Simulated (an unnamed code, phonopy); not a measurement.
Entries from a set of simulations; values are calculated unless marked as measured.

```xyz
3
Lattice="3.593 0.000 0.000 -1.797 3.112 0.000 0.000 0.000 5.946" Properties=species:S:1:pos:R:3 pbc="T T T" subject="HfS2 (P-3m1): phonons against volume" method="DFT PBEsol, scalar-relativistic, plane waves, PAW; PAW set soft_1" program="unnamed code and phonopy 4.10.0" settings_of_one_run="cutoff 420 eV, 9×9×6 k-mesh, fixed occupations, search for lower states off, 3×3×2 q-mesh, PAW set soft 1" cost="14 runs, 2.3 min in all on 1 × NVIDIA GB200 with 18 threads of Arm Neoverse V2, shared host (the runs of this entry)" notes="The program’s warnings: field response mesh resolution and phonon interpolation lacks quadrupole term." volume_expansion_coefficient_at_300_k="47.09 1e-6/K" isothermal_bulk_modulus_at_300_k="13.26 GPa" c_p_at_300_k="22.80 J/mol-atom/K" grueneisen_parameter_at_300_k="0.374" mean_mode_grueneisen_parameter_at_300_k="0.45"
Hf    0.000    0.000    0.000
S     1.797    1.037    4.497
S     0.000    2.074    1.449
```

[Logs are printed without paths, hosts, clocks, repeated set-up lines and the standing remarks that a program may print on its own settings, such as how far it seeks lower states.]

[Hosts, paths, dates, database ids (printed as entryN), source tags and the programs' standing remarks are cut or masked in the printed files.]

[A step with changed settings may run another functional than the one named; its input shows which.]
